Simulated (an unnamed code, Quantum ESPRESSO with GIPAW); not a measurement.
## How far relaxation moves the shieldings of MgF2 (Sellaite)

Shieldings are sensitive to bond lengths. How much do they change when the atoms and cell of MgF2 (Sellaite) are relaxed?

Main program and level: unnamed code; DFT, PBE, plane-wave PAW, default files, scalar-relativistic, relaxation.

## (1) Set-up

Symmetry: P4_2/mnm, No. 136, tetragonal system. The conventional cell has a = 4.625 Å, b = 4.625 Å, c = 3.052 Å, α = 90.00°, β = 90.00°, γ = 90.00°. Nearest to Mg lie 6 F at 1.98 to 2.00 Å. F has 3 Mg at 1.98 to 2.00 Å nearest. Farther neighbours and most contacts between anions are not listed.

Coordinates:

```cif
data_structure
_symmetry_space_group_name_H-M 'P4_2/mnm'
_symmetry_Int_Tables_number 136
_cell_length_a 4.6250
_cell_length_b 4.6250
_cell_length_c 3.0520
_cell_angle_alpha 90.000
_cell_angle_beta 90.000
_cell_angle_gamma 90.000
_cell_volume 65.28
loop_
_atom_site_label
_atom_site_type_symbol
_atom_site_symmetry_multiplicity
_atom_site_Wyckoff_symbol
_atom_site_fract_x
_atom_site_fract_y
_atom_site_fract_z
_atom_site_occupancy
Mg1 Mg 2 a 0.50000 0.50000 0.50000 1
F1 F 4 f 0.80300 0.19700 0.50000 1
```

The unnamed code does the relaxation; the shieldings come from Quantum ESPRESSO with GIPAW.

## (2) Relaxing the atoms

Lattice and positions are set free, within the symmetry that the program keeps.

The input, input.yaml:

```yaml
crystal:
  lattice:
    - [4.625, 0.0, 0.0]
    - [0.0, 4.625, 0.0]
    - [0.0, 0.0, 3.052]
  atoms:
    - { symbol: Mg, position: [0.5, 0.5, 0.5] }
    - { symbol: Mg, position: [0.0, 0.0, 0.0] }
    - { symbol: F, position: [0.803, 0.197, 0.5] }
    - { symbol: F, position: [0.697, 0.697, 0.0] }
    - { symbol: F, position: [0.197, 0.803, 0.5] }
    - { symbol: F, position: [0.303, 0.303, 0.0] }
kpoints:
  mp_grid: { grid: [4, 4, 6] }
scf:
  occupations: { method: fixed }
hamiltonian:
  xc: pbe
relax:
  f_tol: 0.015
  max_steps: 80
  cell: {}
output:
  forces: true
```

Run with:

```
$ dft run input.yaml --threads 2 --pin off --max-ram 4096MiB --backend cpu --events-out ev --progress --plain --runs-dir out
```

Numbers of over 12 decimals in the logs are rounded to 6 here.

The program printed:

```text
Engine: dft, aarch64-unknown-linux-gnu
Pseudopotentials: kind: paw
Pseudopotential: Mg, paw, valence charge 10, recommended cutoff 420 eV (normal), Mg.paw
Pseudopotential: F, paw, valence charge 7, recommended cutoff 420 eV (normal), F.paw
Functional definition: PBE
  parameter kappa = 0.804
  parameter beta = 0.066725
  exchange = pbe_x(kappa = kappa, mu = beta*pi^2/3)
  correlation = pbe_c(beta = beta)
Crystal: 6 atoms, lattice volume = 65.284 Å³
Basis set: ecut = 420 eV, 1259 PW (Γ), exchange–correlation on 64×64×48 points (8 copies of the dense FFT grid, shifted against one another)
Bands: 30, of which v1, the nominal top of the filled ones, is band 24 counted from 1 (23 counted from 0)
Symmetry: 16 space group operations
Space group: P42/mnm (ITA 136), of the structure as read, at distance tolerance 4.0e-5 Å
k-points: 24 of 96
Non-local potential: Mg, projectors of the file, l = 0: 3, l = 1: 2, l = 2: 1
Non-local potential: F, projectors of the file, l = 0: 2, l = 1: 2, l = 2: 1
PAW form: soft (Blöchl's): semilocal exchange-correlation on the pseudo side does not see the compensation charge
PAW one-centre angular grid: Mg, 110 points (default); XC on 64 Gauss nodes
PAW one-centre angular grid: F, 110 points (default); XC on 64 Gauss nodes
Initial density: superposition of atomic densities (neutral atoms: chi_scale 0, normalization atom), corrected by the library's trained network
Initial wavefunctions: pseudopotential atomic-orbital guess
Functional: x = pbe(κ = 0.804, μ = 0.219515), c = pbe(β = 0.066725)
SCF iter   1: F=—  HF=-7091.070081 eV  |F-HF|=—  |Δ(HF+E_count)|=         —  Δρ=6.89e-4  dr2=1.87e-4  ethr=1.77e-3  ⟨swp⟩=5.0  Hψ=2794  notcnv=0  defer=83
preconditioner: auto → Resta (q_TF=auto, 2.592 Å⁻¹)  ε∞=2.7  [insulator: Δε(μ)=7.128 eV  Ē_g=19.745 eV  n_scr=18 (ndim 8)  ℏωp=26.0 eV  f_vac=0.092  ε∞_Penn≈2.7]
SCF iter   2: F=—  HF=-7091.070043 eV  |F-HF|=—  |Δ(HF+E_count)|=   3.78e-5  Δρ=3.89e-4  dr2=7.63e-5  ethr=3.89e-7  ⟨swp⟩=2.0  Hψ=1538  notcnv=0  defer=94
SCF iter   3: F=—  HF=-7091.070245 eV  |F-HF|=—  |Δ(HF+E_count)|=   2.02e-4  Δρ=1.69e-4  dr2=1.41e-5  ethr=1.59e-7  ⟨swp⟩=2.0  Hψ=1303  notcnv=0  defer=70
automatic band count: iteration 3 solves 29 bands in place of 30: the levels show a gap, and the empty bands left out lie too high to hold charge; the band table lists the bands solved (type scf.n_extra_bands for more)
SCF iter   4: F=—  HF=-7091.070242 eV  |F-HF|=—  |Δ(HF+E_count)|=   2.76e-6  Δρ=4.49e-5  dr2=8.53e-7  ethr=2.94e-8  ⟨swp⟩=2.1  Hψ=1137  notcnv=0  defer=70
SCF iter   5: F=—  HF=-7091.070243 eV  |F-HF|=—  |Δ(HF+E_count)|=   7.18e-7  Δρ=2.58e-5  dr2=2.47e-7  ethr=1.78e-9  ⟨swp⟩=2.0  Hψ=1219  notcnv=0  defer=70
SCF iter   6: F=-7091.070244 eV  HF=-7091.070244 eV  |F-HF|=6.69e-10  |Δ(HF+E_count)|=   3.52e-7  Δρ=5.91e-6  dr2=1.02e-8  ethr=2.08e-10  ⟨swp⟩=4.0  Hψ=2328  notcnv=0
SCF 1 converged in 6 iterations: F = -7091.070244 eV  dr2 = 1.02e-8
  greatest PAW one-centre occupation: 1.000 electrons in one spin orbital (limit 2), on the Mg atom at site 1 (counted from 0), in its partial waves of l = 0
relax step   1: F+E_penalty+E_count = -7091.07024352 eV  Δ(F+E_penalty+E_count) = +0.000e0 eV  max|allowed force component| = 1.658e-2 eV/Å  Δτ_max = 0.0000 Å  P = +4.550 GPa  Ω = 65.284 Å³  (6 SCF iters, dr2 threshold 1.00e-7 eV, accepted)
[... from here on, the SCF cycles and remarks between the steps are left out ...]
relax step   2: F+E_penalty+E_count = -7091.08905575 eV  Δ(F+E_penalty+E_count) = -1.881e-2 eV  max|allowed force component| = 1.410e-3 eV/Å  Δτ_max = 0.0001 Å  P = +2.701 GPa  Ω = 66.309 Å³  energy of the carried Pulay correction = -4.177e-3 eV  (5 SCF iters, dr2 threshold 6.00e-7 eV, accepted)
relax step   3: F+E_penalty+E_count = -7091.09633336 eV  Δ(F+E_penalty+E_count) = -7.278e-3 eV  max|allowed force component| = 5.599e-3 eV/Å  Δτ_max = 0.0023 Å  P = +0.108 GPa  Ω = 67.869 Å³  energy of the carried Pulay correction = -1.041e-2 eV  (6 SCF iters, dr2 threshold 6.00e-7 eV, accepted)
relax step   4: F+E_penalty+E_count = -7091.09607477 eV  Δ(F+E_penalty+E_count) = +2.586e-4 eV  max|allowed force component| = 2.706e-3 eV/Å  Δτ_max = 0.0013 Å  P = +0.002 GPa  Ω = 67.944 Å³  energy of the carried Pulay correction = -1.071e-2 eV  (4 SCF iters, dr2 threshold 3.92e-8 eV, accepted)
relax step   5: F+E_penalty+E_count = -7091.10996702 eV  Δ(F+E_penalty+E_count) = -1.389e-2 eV  max|allowed force component| = 2.514e-3 eV/Å  Δτ_max = 0.0000 Å  P = +0.443 GPa  Ω = 67.944 Å³  stress off target by 4.72e-1 GPa  SCF on the basis re-selected at this cell (its energy is not comparable with the rows above)  (6 SCF iters)
relax step   6: F+E_penalty+E_count = -7091.10924459 eV  Δ(F+E_penalty+E_count) = +7.224e-4 eV  max|allowed force component| = 6.151e-5 eV/Å  Δτ_max = 0.0002 Å  P = +0.042 GPa  Ω = 68.227 Å³  energy of the carried Pulay correction = -1.165e-3 eV  (4 SCF iters, dr2 threshold 5.57e-7 eV, accepted)
relax step   7: F+E_penalty+E_count = -7091.11016382 eV  Δ(F+E_penalty+E_count) = -9.192e-4 eV  max|allowed force component| = 7.495e-5 eV/Å  Δτ_max = 0.0000 Å  P = +0.057 GPa  Ω = 68.227 Å³  stress off target by 6.22e-2 GPa  SCF on the basis re-selected at this cell (its energy is not comparable with the rows above)  (5 SCF iters)
relax step   8: F+E_penalty+E_count = -7091.11000737 eV  Δ(F+E_penalty+E_count) = +1.564e-4 eV  max|allowed force component| = 1.878e-4 eV/Å  Δτ_max = 0.0001 Å  P = +0.002 GPa  Ω = 68.268 Å³  energy of the carried Pulay correction = -1.644e-4 eV  (4 SCF iters, dr2 threshold 9.67e-9 eV, accepted)
relax step   9: F+E_penalty+E_count = -7091.11024619 eV  Δ(F+E_penalty+E_count) = -2.388e-4 eV  max|allowed force component| = 2.034e-4 eV/Å  Δτ_max = 0.0000 Å  P = +0.004 GPa  Ω = 68.268 Å³  stress off target by 5.61e-3 GPa  SCF on the basis re-selected at this cell (its energy is not comparable with the rows above)  (5 SCF iters)
basis re-selected at this cell: Δ(F+E_penalty+E_count) = -2.388e-4 eV, ΔP = +0.002 GPa vs the last step (what re-selecting the basis moved, of the pressure what is left beyond the Pulay correction that the steps carried, after the strain that the cell walked since its last selection, with what the two solves' SCF thresholds leave and, on support functions, any second-order correction that the steps lacked; it is no m [...]
SCF converged after 5 iterations
Free energy (F): -7091.110246 eV
Harris-Foulkes:  -7091.110246 eV  (|F-HF|=8.19e-12)
Internal energy: -7091.110246 eV  (E = F + TS)
E sigma→0 (E₀):  -7091.110246 eV
Fermi energy:    2.012722 eV
--- Per-component energies (eV) ---
  E_band       = -839.130183
  E_kinetic    = 985.195517
  E_local      = -5388.897644  (includes V_loc(G=0)·N_el)
  E_nonlocal   = 483.608659
  E_hartree    = 1945.030145
  E_xc         = -380.241643
  E_vxc        = -487.833496  (∫ρ·V_xc dr)
  E_paw        = -1387.944033  (= ΣΔE_a)
  E_vpaw       = -321.272140  (= ΣTr[D̂ρ^β])
  E_aug_tail   = 0.008441  (compensation charges beyond the density's cutoff)
  E_ewald      = -3347.869689
  E_smearing   = -0.000000  (= −TS)
  E_closure    = 0.000000  (closes the sum)
  Σ components = -7091.110246   (vs F -7091.110246, Δ=0.00e0)
--- Forces (eV/Å), atoms counted from 1 ---
  atom   1  Mg    -0.00000000    -0.00000000    -0.00000000
  atom   2  Mg     0.00000000    -0.00000000    -0.00000000
  atom   3  F      0.00020345    -0.00020345     0.00000000
  atom   4  F     -0.00020345    -0.00020345    -0.00000000
  atom   5  F     -0.00020345     0.00020345    -0.00000000
  atom   6  F      0.00020345     0.00020345     0.00000000
  max |Σ_I F_I| component: 3.25e-19 eV/Å
--- Stress (GPa, compression-positive) ---
        0.005612       0.000000       0.000000
        0.000000       0.005612       0.000000
        0.000000       0.000000       0.001497
  P = ⅓ Tr σ = 0.0042 GPa (0.042 kbar)
--- Relaxed structure (6 steps of the walk, 6 accepted, 3 SCFs on fresh bases) ---
  F+E_penalty+E_count = -7091.11024619 eV   max|allowed force component| = 2.034e-4 eV/Å   (the final SCF, on the basis selected at the relaxed cell)
  cell:  # Å, volume = 68.2675 Å³
    - [4.698186, 0, 0.0]
    - [0, 4.698186, 0.0]
    - [0.0, 0.0, 3.092814]
  atoms:
    - { symbol: Mg, position: [0.5, 0.5, 0.500000] }
    - { symbol: Mg, position: [0, 0, 0.0] }
    - { symbol: F, position: [0.803569, 0.196431, 0.500000] }
    - { symbol: F, position: [0.696431, 0.696431, 0.0] }
    - { symbol: F, position: [0.196431, 0.803569, 0.500000] }
    - { symbol: F, position: [0.303569, 0.303569, 0.0] }
```

The job ended after 8 s (2 threads of Arm Neoverse V2, shared host; peak memory 0.33 GiB).

Step by step:

| step | energy less that of the first step (eV) | largest force component (eV/Å) | pressure (GPa) | volume (Å³) |
| --- | --- | --- | --- | --- |
| 1 | 0.0000 | 0.0166 | 4.55 | 65.28 |
| 2 | -0.0188 | 0.0014 | 2.70 | 66.31 |
| 3 | -0.0261 | 0.0056 | 0.11 | 67.87 |
| 4 | -0.0258 | 0.0027 | 0.00 | 67.94 |
| 5* | -0.0397 | 0.0025 | 0.44 | 67.94 |
| 6 | -0.0390 | 0.0001 | 0.04 | 68.23 |
| 7* | -0.0399 | 0.0001 | 0.06 | 68.23 |
| 8 | -0.0398 | 0.0002 | 0.00 | 68.27 |
| 9* | -0.0400 | 0.0002 | 0.00 | 68.27 |

Relaxation steps marked * repeat the geometry before them on a plane-wave basis chosen anew for their cell, so energy and pressure can jump there.

Forces are held to the 16 operations that the run works with; a distortion that breaks them can't arise in this run.

```
conventional cell, symmetrised  before  after  change
                         a (Å)   4.625  4.698  +1.6 %
                         b (Å)   4.625  4.698  +1.6 %
                         c (Å)   3.052  3.093  +1.3 %
              volume (Å³/atom)   10.88  11.38  +4.6 %
```

The relaxed structure:

```
Mg F
1.0
     4.69819    0.00000    0.00000
     0.00000    4.69819    0.00000
     0.00000    0.00000    3.09281
Mg F
2 4
Direct
  0.50000 0.50000 0.50000
  0.00000 0.00000 0.00000
  0.80357 0.19643 0.50000
  0.69643 0.69643 0.00000
  0.19643 0.80357 0.50000
  0.30357 0.30357 0.00000
```

The relaxation ends with a largest force component of 2.0e-4 eV/Å and a pressure of 0.00 GPa.

## (3) Shieldings on the relaxed structure

The current that a uniform magnetic field induces gives the shielding at each nucleus.

pw.x and gipaw.x (a patched development version of Quantum ESPRESSO), PBE, 65 Ry, mesh 4×4×6.

The input, nmr.in:

```
&inputgipaw
  job = 'nmr'
  prefix = 'x'
  tmp_dir = './tmp/'
  restart_mode = 'from_scratch'
  verbosity = 'low'
  q_gipaw = 0.01
  spline_ps = .true.
  conv_threshold = 1.0d-14
  use_nmr_macroscopic_shape = .true.
  pawproj(1) = .true.
  pawproj(2) = .true.
/
```

Run with:

```
$ mpirun -np 2 gipaw.x -in nmr.in > nmr.out
```

The program printed:

```text
[a note of our patched build left out]

     Parallelizing q-star over 1 images

     IMPORTANT: XC functional enforced from input :
     Exchange-correlation= PBE
                           (   1   4   3   4   0   0   0)
     Any further DFT definition will be discarded
     Please, verify this is what you really want

     Check: negative core charge=   -0.000017
[...]
alpha_pv=    141.8599 eV

     spline_ps is .false., expect some extrapolation errors

     q-space interpolation up to    78.00 Rydberg

     GIPAW job: nmr
     NMR macroscopic correction: yes
             0.6667          0.0000          0.0000
             0.0000          0.6667          0.0000
             0.0000          0.0000          0.6667
[...]
Computing the magnetic susceptibility     isolve=0    ethr=  0.1000E-13
     Starting from scratch
     k-point #    1 of     9      pool #  1
     cdiaghg: 9 of 62 basis vectors are nearly dependent and left out; further cases are not reported
[...]
Atom  4  F   pos: (  0.696431  0.696431  0.000000)  para_lq sigma:        -299.41
[...]
Atom  5  F   pos: (  0.196431  0.803569  0.329150)  para_lq sigma:        -299.41
[...]
Atom  6  F   pos: (  0.303569  0.303569  0.000000)  para_lq sigma:        -299.41
[...]
Total NMR chemical shifts in ppm: ---------------------------------------
     (adopting the Simpson convention for anisotropy and asymmetry)-----------

     Atom  1  Mg  pos: (  0.500000  0.500000  0.329150)  Total sigma:         575.98
[...]
Mg      1    anisotropy:    -10.51    eta:    0.9967
[...]
Atom  2  Mg  pos: (  0.000000  0.000000  0.000000)  Total sigma:         575.98
[...]
Atom  3  F   pos: (  0.803569  0.196431  0.329150)  Total sigma:         366.32
[...]
F       3    anisotropy:     29.62    eta:    0.8643
[...]
Atom  4  F   pos: (  0.696431  0.696431  0.000000)  Total sigma:         366.32
[...]
Atom  5  F   pos: (  0.196431  0.803569  0.329150)  Total sigma:         366.32
[...]
Atom  6  F   pos: (  0.303569  0.303569  0.000000)  Total sigma:         366.32
[...]
```

Before and after, with the shape term (8.3 ppm in this log) taken off:

| site | atom no. | mean bond before (Å) | after (Å) | σ_iso before (ppm) | after (ppm) |
| --- | --- | --- | --- | --- | --- |
| Mg | 1 | 1.992 | 2.021 | 562.3 | 567.7 |
| F | 3 | 1.992 | 2.021 | 354.9 | 358.0 |

## (4) What came out

| Property | Result |
| --- | --- |
| σ_iso of Mg | 567.7 ppm |
| σ_iso of F | 358.0 ppm |

The largest change of shielding is +5.4 ppm, on Mg. The largest move of an atom is 0.004 Å in the cell's frame. This build of gipaw.x prints that it is not audited and that its numbers are no references by themselves. The session's other runs are not shown; 0 of its 17 runs failed.

[Banner, clock, file and message-heading lines were taken out of the pw.x and gipaw.x logs.]

[Logs are printed without paths, hosts, clocks, repeated set-up lines and the standing remarks that a program may print on its own settings, such as how far it seeks lower states.]

[Hosts, paths, dates, database ids (printed as entryN), source tags and the programs' standing remarks are cut or masked in the printed files.]

[This study's Quantum ESPRESSO runs used a patched development version (8.0dev).]
